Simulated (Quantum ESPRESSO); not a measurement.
# Bands by layer and vacuum level of bilayer TlF, part 7 of 11

Aim: the bands that angle-resolved photoemission would see on bilayer TlF, and the vacuum level.

Quantum ESPRESSO 7.5; DFT, PBE, plane waves, ultrasoft GBRV pseudopotentials, scalar-relativistic (the session's first sound run).

So far. Step 2 (The crystal that the slab is cut from): At this level the gap is 2.05 eV on the k-mesh of the self-consistent run, which can miss the band edges. Step 3 (Relaxing the atoms): Moves this large partly reflect the lattice, which isn't this functional's own: the parent crystal stands at 1.2 GPa.

## Step 8: With spin–orbit coupling: self-consistent run

This step: DFT, PBE, plane waves, norm-conserving PseudoDojo pseudopotentials, with spin-orbit coupling (Quantum ESPRESSO 7.5).

Spin–orbit coupling splits and shifts levels of heavy atoms, so the bands are solved again with spinors.

File scf.in:

```
&control
  calculation = 'scf'
  prefix = 'pes'
  outdir = './tmp'
  pseudo_dir = './pp'
  tprnfor = .true.
/
&system
  ibrav = 0
  nat = 4
  ntyp = 2
  ecutwfc = 84.0
  ecutrho = 336.0
  occupations = 'smearing'
  nbnd = 56
  smearing = 'fd'
  degauss = 0.00147
  noncolin = .true.
  lspinorb = .true.
/
&electrons
  conv_thr = 2.4e-08
  mixing_beta = 0.3
  electron_maxstep = 120
  mixing_mode = 'local-TF'
/
ATOMIC_SPECIES
Tl 204.3800 Tl.upf
F 18.9984 F.upf
CELL_PARAMETERS angstrom
 3.803999890 0.000000000 0.000000000
 0.000000000 3.803999890 0.000000000
 0.000000000 0.000000000 18.059999200
ATOMIC_POSITIONS crystal
Tl 0.000000000 0.000000000 0.587230510
F 0.500000000 0.500000000 0.550218970
Tl 0.500000000 0.500000000 0.412769490
F 0.000000000 0.000000000 0.449781030
K_POINTS automatic
8 8 1 0 0 0
```

Started as:

```
$ OMP_NUM_THREADS=1 mpirun -n 4 pw.x -nk 4 -in scf.in > scf.out
```

The log of the run:

```text
[banner, memory and clock lines left out]
Program PWSCF v.7.5 starts

          URL

     Message from routine setup:
     using ibrav=0 with symmetry is DISCOURAGED, use correct ibrav instead

     G-vector sticks info

     bravais-lattice index     =            0
     lattice parameter (alat)  =       7.1885  a.u.
     unit-cell volume          =    1763.5806 (a.u.)^3
     number of atoms/cell      =            4
     number of atomic types    =            2
     number of electrons       =        40.00
     number of Kohn-Sham states=           56
     kinetic-energy cutoff     =      84.0000  Ry
     charge density cutoff     =     336.0000  Ry
     scf convergence threshold =      2.4E-08
     mixing beta               =       0.3000
     number of iterations used =            8  local-TF  mixing
     Exchange-correlation= PBE
                           (   1   4   3   4   0   0   0)
     Non magnetic calculation with spin-orbit

     celldm(1)=   7.188518  celldm(2)=   0.000000  celldm(3)=   0.000000
     celldm(4)=   0.000000  celldm(5)=   0.000000  celldm(6)=   0.000000

     crystal axes: (cart. coord. in units of alat)
               a(1) = (   1.000000   0.000000   0.000000 )
               a(2) = (   0.000000   1.000000   0.000000 )
               a(3) = (   0.000000   0.000000   4.747634 )

     reciprocal axes: (cart. coord. in units 2 pi/alat)
               b(1) = (  1.000000  0.000000  0.000000 )
               b(2) = (  0.000000  1.000000  0.000000 )
               b(3) = (  0.000000  0.000000  0.210631 )

     PseudoPot. # 1 for Tl read from file:
     ./pp/Tl.upf
     Pseudo is Norm-conserving + core correction, Zval = 13.0
     Generated using ONCVPSP code by D. R. Hamann
     Using radial grid of 2130 points, 10 beta functions with:
                l(1) =   0
                l(2) =   0
                l(3) =   1
                l(4) =   1
                l(5) =   1
                l(6) =   1
                l(7) =   2
                l(8) =   2
                l(9) =   2
               l(10) =   2

     PseudoPot. # 2 for F  read from file:
     ./pp/F.upf
     Pseudo is Norm-conserving + core correction, Zval =  7.0
     Generated using ONCVPSP code by D. R. Hamann
     Using radial grid of  832 points,  8 beta functions with:
                l(1) =   0
                l(2) =   0
                l(3) =   1
                l(4) =   1
                l(5) =   1
                l(6) =   1
                l(7) =   2
                l(8) =   2

     atomic species   valence    mass     pseudopotential
     Tl               13.00   204.38000     Tl( 1.00)
     F                 7.00    18.99840     F ( 1.00)

     16 Sym. Ops., with inversion, found ( 8 have fractional translation)

   Cartesian axes

     site n.     atom                  positions (alat units)
         1        Tl     tau(   1) = (   0.0000000   0.0000000   2.7879555  )
         2        F      tau(   2) = (   0.5000000   0.5000000   2.6122383  )
         3        Tl     tau(   3) = (   0.5000000   0.5000000   1.9596785  )
         4        F      tau(   4) = (   0.0000000   0.0000000   2.1353957  )

     number of k points=    15  Fermi-Dirac smearing, width (Ry)=  0.0015
                       cart. coord. in units 2pi/alat
        k(    1) = (   0.0000000   0.0000000   0.0000000), wk =   0.0156250
        k(    2) = (   0.0000000   0.1250000   0.0000000), wk =   0.0625000
        k(    3) = (   0.0000000   0.2500000   0.0000000), wk =   0.0625000
        k(    4) = (   0.0000000   0.3750000   0.0000000), wk =   0.0625000
        k(    5) = (   0.0000000  -0.5000000   0.0000000), wk =   0.0312500
        k(    6) = (   0.1250000   0.1250000   0.0000000), wk =   0.0625000
        k(    7) = (   0.1250000   0.2500000   0.0000000), wk =   0.1250000
        k(    8) = (   0.1250000   0.3750000   0.0000000), wk =   0.1250000
        k(    9) = (   0.1250000  -0.5000000   0.0000000), wk =   0.0625000
        k(   10) = (   0.2500000   0.2500000   0.0000000), wk =   0.0625000
        k(   11) = (   0.2500000   0.3750000   0.0000000), wk =   0.1250000
        k(   12) = (   0.2500000  -0.5000000   0.0000000), wk =   0.0625000
        k(   13) = (   0.3750000   0.3750000   0.0000000), wk =   0.0625000
        k(   14) = (   0.3750000  -0.5000000   0.0000000), wk =   0.0625000
        k(   15) = (  -0.5000000  -0.5000000   0.0000000), wk =   0.0156250

     Dense  grid:   183191 G-vectors     FFT dimensions: (  48,  48, 200)

     Initial potential from superposition of free atoms

     starting charge      39.9888, renormalised to      40.0000

     negative rho (up, down):  1.531E-05 0.000E+00
     Starting wfcs are   52 randomized atomic wfcs +    4 random wfcs

     per-process dynamical memory:   426.1 Mb

     Self-consistent Calculation

     iteration #  1     ecut=    84.00 Ry     beta= 0.30
     Davidson diagonalization with overlap
     ethr =  1.00E-02,  avg # of iterations =  7.5

     total energy              =    -341.48849472 Ry
     estimated scf accuracy    <       0.64361540 Ry

     iteration #  2     ecut=    84.00 Ry     beta= 0.30
     Davidson diagonalization with overlap
     ethr =  1.61E-03,  avg # of iterations =  1.1

     total energy              =    -341.37654389 Ry
     estimated scf accuracy    <       0.30296898 Ry

     iteration #  3     ecut=    84.00 Ry     beta= 0.30
     Davidson diagonalization with overlap
     ethr =  7.57E-04,  avg # of iterations =  2.8

     total energy              =    -341.41744772 Ry
     estimated scf accuracy    <       0.03457773 Ry

     iteration #  4     ecut=    84.00 Ry     beta= 0.30
     Davidson diagonalization with overlap
     ethr =  8.64E-05,  avg # of iterations =  6.5

     total energy              =    -341.41551557 Ry
     estimated scf accuracy    <       0.03525498 Ry

     iteration #  5     ecut=    84.00 Ry     beta= 0.30
     Davidson diagonalization with overlap
     ethr =  8.64E-05,  avg # of iterations =  1.1

     total energy              =    -341.41599513 Ry
     estimated scf accuracy    <       0.01080420 Ry

     iteration #  6     ecut=    84.00 Ry     beta= 0.30
     Davidson diagonalization with overlap
     ethr =  2.70E-05,  avg # of iterations =  7.0

     total energy              =    -341.41489118 Ry
     estimated scf accuracy    <       0.00695118 Ry

     iteration #  7     ecut=    84.00 Ry     beta= 0.30
     Davidson diagonalization with overlap
     ethr =  1.74E-05,  avg # of iterations =  2.3

     negative rho (up, down):  7.515E-05 0.000E+00

     total energy              =    -341.41443475 Ry
     estimated scf accuracy    <       0.00298093 Ry

     iteration #  8     ecut=    84.00 Ry     beta= 0.30
     Davidson diagonalization with overlap
     ethr =  7.45E-06,  avg # of iterations =  6.6

     negative rho (up, down):  7.631E-03 0.000E+00

     total energy              =    -341.41497385 Ry
     estimated scf accuracy    <       0.00537630 Ry

     iteration #  9     ecut=    84.00 Ry     beta= 0.30
     Davidson diagonalization with overlap
     ethr =  7.45E-06,  avg # of iterations =  6.9

     negative rho (up, down):  8.209E-04 0.000E+00

     total energy              =    -341.41315953 Ry
     estimated scf accuracy    <       0.00429331 Ry

     iteration # 10     ecut=    84.00 Ry     beta= 0.30
     Davidson diagonalization with overlap
     ethr =  7.45E-06,  avg # of iterations =  5.9

     negative rho (up, down):  1.331E-03 0.000E+00

     total energy              =    -341.41425525 Ry
     estimated scf accuracy    <       0.00029135 Ry

     iteration # 11     ecut=    84.00 Ry     beta= 0.30
     Davidson diagonalization with overlap
     ethr =  7.28E-07,  avg # of iterations =  3.5

     negative rho (up, down):  1.235E-04 0.000E+00

     total energy              =    -341.41417636 Ry
     estimated scf accuracy    <       0.00023178 Ry

     iteration # 12     ecut=    84.00 Ry     beta= 0.30
     Davidson diagonalization with overlap
     ethr =  5.79E-07,  avg # of iterations =  8.1

     negative rho (up, down):  6.845E-05 0.000E+00

     total energy              =    -341.41422794 Ry
     estimated scf accuracy    <       0.00004706 Ry

     iteration # 13     ecut=    84.00 Ry     beta= 0.30
     Davidson diagonalization with overlap
     ethr =  1.18E-07,  avg # of iterations =  1.9

     negative rho (up, down):  2.394E-06 0.000E+00

     total energy              =    -341.41423477 Ry
     estimated scf accuracy    <       0.00000398 Ry

     iteration # 14     ecut=    84.00 Ry     beta= 0.30
     Davidson diagonalization with overlap
     ethr =  9.95E-09,  avg # of iterations =  5.9

     negative rho (up, down):  3.016E-05 0.000E+00

     total energy              =    -341.41423509 Ry
     estimated scf accuracy    <       0.00000034 Ry

     iteration # 15     ecut=    84.00 Ry     beta= 0.30
     Davidson diagonalization with overlap
     ethr =  8.43E-10,  avg # of iterations =  2.0

     negative rho (up, down):  1.985E-05 0.000E+00

     total energy              =    -341.41423526 Ry
     estimated scf accuracy    <       0.00000008 Ry

     iteration # 16     ecut=    84.00 Ry     beta= 0.30
     Davidson diagonalization with overlap
     ethr =  1.94E-10,  avg # of iterations =  2.2

     negative rho (up, down):  3.219E-06 0.000E+00

     total energy              =    -341.41423543 Ry
     estimated scf accuracy    <       0.00000003 Ry

     iteration # 17     ecut=    84.00 Ry     beta= 0.30
     Davidson diagonalization with overlap
     ethr =  6.38E-11,  avg # of iterations =  2.0

     negative rho (up, down):  8.499E-07 0.000E+00

     total energy              =    -341.41423547 Ry
     estimated scf accuracy    <       0.00000003 Ry

     iteration # 18     ecut=    84.00 Ry     beta= 0.30
     Davidson diagonalization with overlap
     ethr =  6.38E-11,  avg # of iterations =  2.8

     End of self-consistent calculation

          k = 0.0000 0.0000 0.0000 ( 22959 PWs)   bands (ev):

   -22.5837 -22.5837 -22.4046 -22.4046 -12.1592 -12.1592 -12.1535 -12.1535
   -12.1463 -12.1463 -12.0596 -12.0596 -10.0427 -10.0427 -10.0269 -10.0269
   -10.0133 -10.0133  -9.8994  -9.8994  -9.8676  -9.8676  -9.8355  -9.8355
    -6.3201  -6.3201  -5.6360  -5.6360  -4.4378  -4.4378  -4.3134  -4.3134
    -4.2428  -4.2428  -3.8850  -3.8850  -3.8183  -3.8183  -2.6453  -2.6453
     1.7908   1.7908   2.2425   2.2425   3.6038   3.6038   4.4132   4.4132
     5.0947   5.0947   6.0047   6.0047   6.2670   6.2670   7.3953   7.3953

          k = 0.0000 0.1250 0.0000 ( 22959 PWs)   bands (ev):

   -22.5722 -22.5722 -22.4065 -22.4065 -12.1593 -12.1593 -12.1493 -12.1493
   -12.1427 -12.1427 -12.0628 -12.0628 -10.0414 -10.0414 -10.0175 -10.0175
   -10.0070 -10.0070  -9.9111  -9.9111  -9.8714  -9.8714  -9.8471  -9.8471
    -6.3338  -6.3338  -5.7741  -5.7741  -4.3911  -4.3911  -4.2587  -4.2587
    -4.1903  -4.1903  -3.8248  -3.8248  -3.6117  -3.6117  -2.6161  -2.6161
     1.9304   1.9304   2.3765   2.3765   3.7351   3.7351   4.4751   4.4751
     4.9106   4.9106   5.5454   5.5454   5.7147   5.7147   6.9646   6.9646

          k = 0.0000 0.2500 0.0000 ( 22957 PWs)   bands (ev):

   -22.5415 -22.5415 -22.4142 -22.4142 -12.1602 -12.1602 -12.1406 -12.1406
   -12.1346 -12.1346 -12.0710 -12.0710 -10.0446 -10.0446 -10.0056 -10.0056
[...]
k = 0.0000 0.3750 0.0000 ( 22925 PWs)   bands (ev):

[...]
k = 0.0000-0.5000 0.0000 ( 22948 PWs)   bands (ev):

[...]
k = 0.1250 0.1250 0.0000 ( 22979 PWs)   bands (ev):

[...]
k = 0.1250 0.2500 0.0000 ( 22955 PWs)   bands (ev):

[...]
k = 0.1250 0.3750 0.0000 ( 22942 PWs)   bands (ev):

[...]
k = 0.1250-0.5000 0.0000 ( 22932 PWs)   bands (ev):

[...]
k = 0.2500 0.2500 0.0000 ( 22923 PWs)   bands (ev):

[...]
k = 0.2500 0.3750 0.0000 ( 22935 PWs)   bands (ev):

[...]
k = 0.2500-0.5000 0.0000 ( 22906 PWs)   bands (ev):

[...]
k = 0.3750 0.3750 0.0000 ( 22899 PWs)   bands (ev):

[...]
k = 0.3750-0.5000 0.0000 ( 22840 PWs)   bands (ev):

[...]
4.7314   4.7314   5.1342   5.1342   6.9593   6.9594   6.9650   6.9650

          k =-0.5000-0.5000 0.0000 ( 22724 PWs)   bands (ev):

   -22.4512 -22.4512 -22.4512 -22.4512 -12.1352 -12.1352 -12.1352 -12.1352
   -12.0474 -12.0474 -12.0474 -12.0474 -10.0209 -10.0209 -10.0209 -10.0209
    -9.8747  -9.8747  -9.8747  -9.8747  -9.8221  -9.8221  -9.8221  -9.8221
    -5.0000  -5.0000  -5.0000  -5.0000  -4.8209  -4.8209  -4.8209  -4.8209
    -4.2064  -4.2064  -4.2064  -4.2064  -2.7384  -2.7384  -2.7384  -2.7384
     2.5391   2.5391   2.5391   2.5391   3.5219   3.5219   3.5219   3.5219
     4.9924   4.9924   4.9924   4.9924   7.4414   7.4414   7.4415   7.4415

     the Fermi energy is     0.0352 ev

!    total energy              =    -341.41423547 Ry
     estimated scf accuracy    <          5.2E-10 Ry
     smearing contrib. (-TS)   =       0.00000000 Ry
     internal energy E=F+TS    =    -341.41423547 Ry

     The total energy is F=E-TS. E is the sum of the following terms:
     one-electron contribution =   -1246.09644472 Ry
     hartree contribution      =     642.34890236 Ry
     xc contribution           =     -98.36000587 Ry
     ewald contribution        =     360.69331276 Ry

     convergence has been achieved in  18 iterations

     Forces acting on atoms (cartesian axes, Ry/au):

     atom    1 type  1   force =     0.00000000    0.00000000   -0.00216852
     atom    2 type  2   force =     0.00000000    0.00000000   -0.00021057
     atom    3 type  1   force =     0.00000000    0.00000000    0.00216852
     atom    4 type  2   force =     0.00000000    0.00000000    0.00021057

     Total force =     0.003081     Total SCF correction =     0.000119

     XML data file, charge density, pseudopotentials, collected wavefunctions

                                        0.00s GPU  (     374 calls)
```

It took 4.1 min on 4 MPI ranks of Intel Xeon 6975P-C (Granite Rapids), shared host; 16 min of CPU time.

This step gave:

```
free energy       : -4645.1773 eV
Fermi energy      : 0.03516 eV
gap on the k-mesh : 3.471 eV
```

## Step 9: With spin–orbit coupling: planar potential

pp.x writes the bare plus Hartree potential and average.x takes its planar mean, whose flat part in the vacuum is the vacuum level.

File pp.in:

```
&inputpp
  prefix = 'pes'
  outdir = './tmp'
  filplot = 'v.dat'
  plot_num = 11
/
```

File average.in:

```
1
v.dat
1.0
400
3
3.779
```

Started as:

```
$ OMP_NUM_THREADS=1 pp.x -in pp.in > pp.out
$ OMP_NUM_THREADS=1 average.x < average.in > average.out
```

The log of the run:

```text
[banner, memory and clock lines left out]
Program POST-PROC v.7.5 starts

          URL

     ./tmp/pes.save/

     IMPORTANT: XC functional enforced from input :
     Exchange-correlation= PBE
                           (   1   4   3   4   0   0   0)
     Any further DFT definition will be discarded
     Please, verify this is what you really want

     G-vector sticks info

     Calling punch_plot, plot_num =  11
     Writing data to file  v.dat
     Message from routine chdens:
     namelist plot not found or invalid, exiting
```

It took 2.9 s on 1 MPI rank.

This step gave:

```
ionisation potential, upper face                                    : 5.733 eV
upper vacuum level less the lowest empty level (Kohn–Sham affinity) : 2.263 eV
ionisation potential, lower face                                    : 5.733 eV
```

From the valence-band maximum. The planar mean, electrostatic potential by z:

| z (Å) | planar mean, electrostatic potential (eV) |
| --- | --- |
| 0 | 5.73 |
| 1 | 5.73 |
| 2 | 5.73 |
| 3 | 5.73 |
| 4 | 5.73 |
| 5 | 5.69 |
| 6 | 5.10 |
| 7 | -2.73 |
| 8 | -6.34 |
| 9 | 5.61 |
| 10 | -5.91 |
| 11 | -3.54 |
| 12 | 4.99 |
| 13 | 5.69 |
| 14 | 5.73 |
| 15 | 5.73 |
| 16 | 5.73 |
| 17 | 5.73 |
| 18 | 5.73 |

[end of part 7 of 11]

[Logs are printed without paths, hosts, clocks, repeated set-up lines and the standing remarks that a program may print on its own settings, such as how far it seeks lower states.]

[Hosts, paths, dates, database ids (printed as entryN), source tags and the programs' standing remarks are cut or masked in the printed files.]

[Maps of the electrostatic potential energy from the unnamed code leave out the sawtooth potential of an applied field or a dipole correction, so their vacuum need not be flat; work functions include it.]
